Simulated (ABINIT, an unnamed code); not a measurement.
# K2H4Pt (I4/mmm): Bethe-Salpeter spectra with ABINIT, part 2 of 2

Wanted: excitons and ε₂ of K2H4Pt (I4/mmm), with cost.

ABINIT 10.8.3 and the unnamed code; PBEsol and many-body steps on it, plane waves. Known limits of the many-body steps: not at the basis limit; no spin polarisation; d states lean on the start; no spin-orbit coupling; coarse k mesh; bindings not settled in the k mesh.

So far. Step 9 (Dielectric constant by perturbation theory): The field response gives a mean ε∞ of 2.92, which the model screening below takes as its input. Step 11 (Empty states on the mesh, 4×4×4 mesh, 39 bands): On this mesh the gap is 2.794 eV.

## Step 13: Empty states on the mesh, 4×4×4 mesh, 39 bands

This step: DFT, PBEsol, plane waves, norm-conserving pseudopotentials.

File run.abi:

```
acell 3*1.0 Angstrom
rprim 
  -2.874560180000 2.874560180000 3.861188830000
  2.874560180000 -2.874560180000 3.861188830000
  2.874560180000 2.874560180000 -3.861188830000
ntypat 3
znucl 19 1 78
natom 7
typat 1 1 2 2 2 2 3
xred 
  0.250000000000 0.750000000000 0.500000000000
  0.750000000000 0.250000000000 0.500000000000
  0.202788050000 0.797211950000 0.000000000000
  0.202788050000 0.202788050000 0.405576100000
  0.797211950000 0.202788050000 0.000000000000
  0.797211950000 0.797211950000 0.594423900000
  0.000000000000 0.000000000000 0.000000000000
pp_dirpath "pseudos"
pseudos "K.upf, H.upf, Pt.upf"
ecut 38
ngkpt 4 4 4
nshiftk 1
shiftk 0.11 0.21 0.31
kptopt 3
chksymbreak 0
iscf -2
irdden 1
istwfk *1
nband 39
nbdbuf 4
tolwfr 1e-09
nstep 60
prtvol 0
indata_prefix "in"
outdata_prefix "out"
tmpdata_prefix "tmp"
```

Command:

```console
> OMP_NUM_THREADS=1 mpirun -n 4 abinit run.abi > log
```

Numbers from this step:

```
gap                                                           : 2.794 eV
k of the valence top                                          : -0.4725, -0.4475, -0.1725
k of the conduction bottom                                    : -0.4725, -0.4475, -0.4225
least direct gap                                              : 2.816 eV
k points computed                                             : 64
lowest point of the top converged band, above the valence top : 10.92 eV
```

On this mesh the gap is 2.794 eV.

## Step 14: Denser, shifted k mesh (4×4×4)

This step: Bethe-Salpeter equation on PBEsol with a scissors shift, plane waves, norm-conserving pseudopotentials.

Changes to run.abi since step 13:

```diff
@@ -25,10 +25,23 @@
 chksymbreak 0
-iscf -2
+istwfk *1
+occopt 1
+irdwfk 1
+optdriver 99
+bs_calctype 1
+mbpt_sciss 1.542 eV
+bs_loband 13
+nband 27
+bs_exchange_term 1
+bs_coulomb_term 21
+bs_coupling 0
+bs_algorithm 2
+bs_freq_mesh 0 10 0.1 eV
+zcut 0.15 eV
+ecuteps 3
+ecutwfn 19
+inclvkb 2
+mdf_epsinf 2.92
 irdden 1
-istwfk *1
-nband 39
-nbdbuf 4
-tolwfr 1e-09
-nstep 60
-prtvol 0
+bs_haydock_niter 300
+bs_haydock_tol -0.02 0
 indata_prefix "in"
```

This step gave:

```
direct gap of the transition levels : 4.358 eV
transitions in the window           : 3584
Coulomb term of one mesh cell       : 0.6953 eV
```

## Step 15: First band above the last

Changes to run.abi since step 14:

```diff
@@ -20,6 +20,6 @@
 ecut 38
-ngkpt 4 4 4
+ngkpt 2 2 2
 nshiftk 1
-shiftk 0.11 0.21 0.31
-kptopt 3
+shiftk 0 0 0
+kptopt 1
 chksymbreak 0
@@ -31,17 +31,14 @@
 mbpt_sciss 1.542 eV
-bs_loband 13
-nband 27
+bs_loband 23
+nband 22
 bs_exchange_term 1
-bs_coulomb_term 21
+bs_coulomb_term 11
 bs_coupling 0
-bs_algorithm 2
-bs_freq_mesh 0 10 0.1 eV
+bs_algorithm 1
+bs_freq_mesh 0 7 0.05 eV
 zcut 0.15 eV
-ecuteps 3
+ecuteps 3.6
 ecutwfn 19
 inclvkb 2
-mdf_epsinf 2.92
-irdden 1
-bs_haydock_niter 300
-bs_haydock_tol -0.02 0
+irdscr 1
 indata_prefix "in"
```

The run stopped with an error.

The program's words: Wrong number of transitions: my_hsize= 0

The fault put into this input: a window without a filled band.

## Step 16: The runs together

```
                                   run   mesh  transitions  broadening (eV)  direct gap (eV)  lowest state (eV)  binding (eV)  mesh cell's term (eV)  tallest peak (eV)  height
                              excitons  2×2×2          448             0.15            4.167              3.014         1.153                  1.445               6.90    3.46
            triplet (no exchange term)  2×2×2          144             0.15            4.167              2.551         1.616                  1.445                  -       -
                   beyond Tamm-Dancoff  2×2×2          144             0.15            4.167              3.010         1.157                  1.445               6.90    3.50
RPA with local fields (no direct term)  2×2×2          448             0.15            4.167                  -             -                      -               8.40    3.86
                       model screening  2×2×2          448             0.15            4.167                  -             -                  1.391               7.00    4.07
        denser, shifted k mesh (4×4×4)  4×4×4         3584             0.15            4.358                  -             -                  0.695               5.00    3.69
        denser, shifted k mesh (4×4×4)  4×4×4         3584             0.15            4.358                  -             -                  0.695               5.00    3.69
```

## Step 17: Results

| Quantity | Value |
| --- | --- |
| excitons | lowest state 3.014 eV (not settled in the k mesh) |
| triplet (no exchange term) | lowest state 2.551 eV (not settled in the k mesh) |
| beyond Tamm-Dancoff | lowest state 3.010 eV (not settled in the k mesh) |
| RPA with local fields (no direct term) | tallest peak 8.4 eV |
| model screening | tallest peak 7.0 eV |
| denser, shifted k mesh (4×4×4) | tallest peak 5.0 eV |
| denser, shifted k mesh (4×4×4) | tallest peak 5.0 eV |

**Reading.** On the 2×2×2 mesh the lowest exciton lies at 3.014 eV, 1.153 eV below the direct gap; one cell of the mesh carries a screened Coulomb term of 1.45 eV by a cubic estimate, rough for this lattice, so this binding is not shown settled. Triplet (no exchange term), against «excitons (2×2×2)»: the lowest state moves by −0.464 eV (keys changed: bs_loband, nband, bs_exchange_term and bs_freq_mesh). Triplets are dark. Beyond Tamm-Dancoff, against «excitons (2×2×2)»: the lowest state stays within 0.01 eV (keys changed: bs_loband, nband, bs_coupling and bs_freq_mesh). RPA with local fields (no direct term), against «excitons (2×2×2)»: the tallest peak goes from 6.90 eV to 8.40 eV (keys changed: bs_coulomb_term, bs_algorithm, bs_haydock_niter and bs_haydock_tol). Model screening, against «excitons (2×2×2)»: the tallest peak goes from 6.90 eV to 7.00 eV (keys changed: bs_coulomb_term, bs_algorithm, irdscr, mdf_epsinf, irdden, bs_haydock_niter and bs_haydock_tol). Denser, shifted k mesh (4×4×4), against «model screening (2×2×2)»: the tallest peak goes from 7.00 eV to 5.00 eV (keys changed: ngkpt, shiftk, kptopt and ecuteps). Denser, shifted k mesh (4×4×4), against «denser, shifted k mesh (4×4×4)»: the tallest peak stays. For «beyond Tamm-Dancoff» the program prints the energy to 0.01 eV alone, so further digits and smaller shifts mean nothing. A rigid shift treats all transitions alike. In the G0W0 table the openings from the upper filled bands to the empty bands at the same k run from +1.36 to +2.03 eV (median +1.57), where the shift is +1.54 eV, so peaks stand off by such differences. Lines within a few meV of each other can be one level split by numerical noise, or distinct levels. Screening is static and electronic alone, and only transitions inside the band window count. The 2×2×2 mesh is coarse for this cell, which bears on the long-range parts of exchange and screening. The runs have no spin polarisation. For a closed low-spin shell that is the natural state; where a d or f shell is open it is a constraint, and the gap is then not the crystal's own. With d states at the gap, one-shot GW leans hard on its start. The many-body steps are scalar-relativistic: spin-orbit coupling is not in them.

[Paths, hosts, dates, memory and timing lines, banners, echoed tables and standing remarks are left out of the program output.]

[Logs are printed without paths, hosts, clocks, repeated set-up lines and the standing remarks that a program may print on its own settings, such as how far it seeks lower states.]

[Runs of the session that timed out or met a known fault of the program may be left out.]

[Hosts, paths, dates, database ids (printed as entryN), source tags and the programs' standing remarks are cut or masked in the printed files.]

[G0W0 gaps are taken among the corrected bands and points alone; a level outside them can change the order at an edge.]

[Where the unnamed code stands beside ABINIT at settings called matched, ABINIT's density can come from a denser mesh and the files from another edition; pairs whose starting gaps differed by over 0.03 eV were left out, so agreement reads better than it is.]
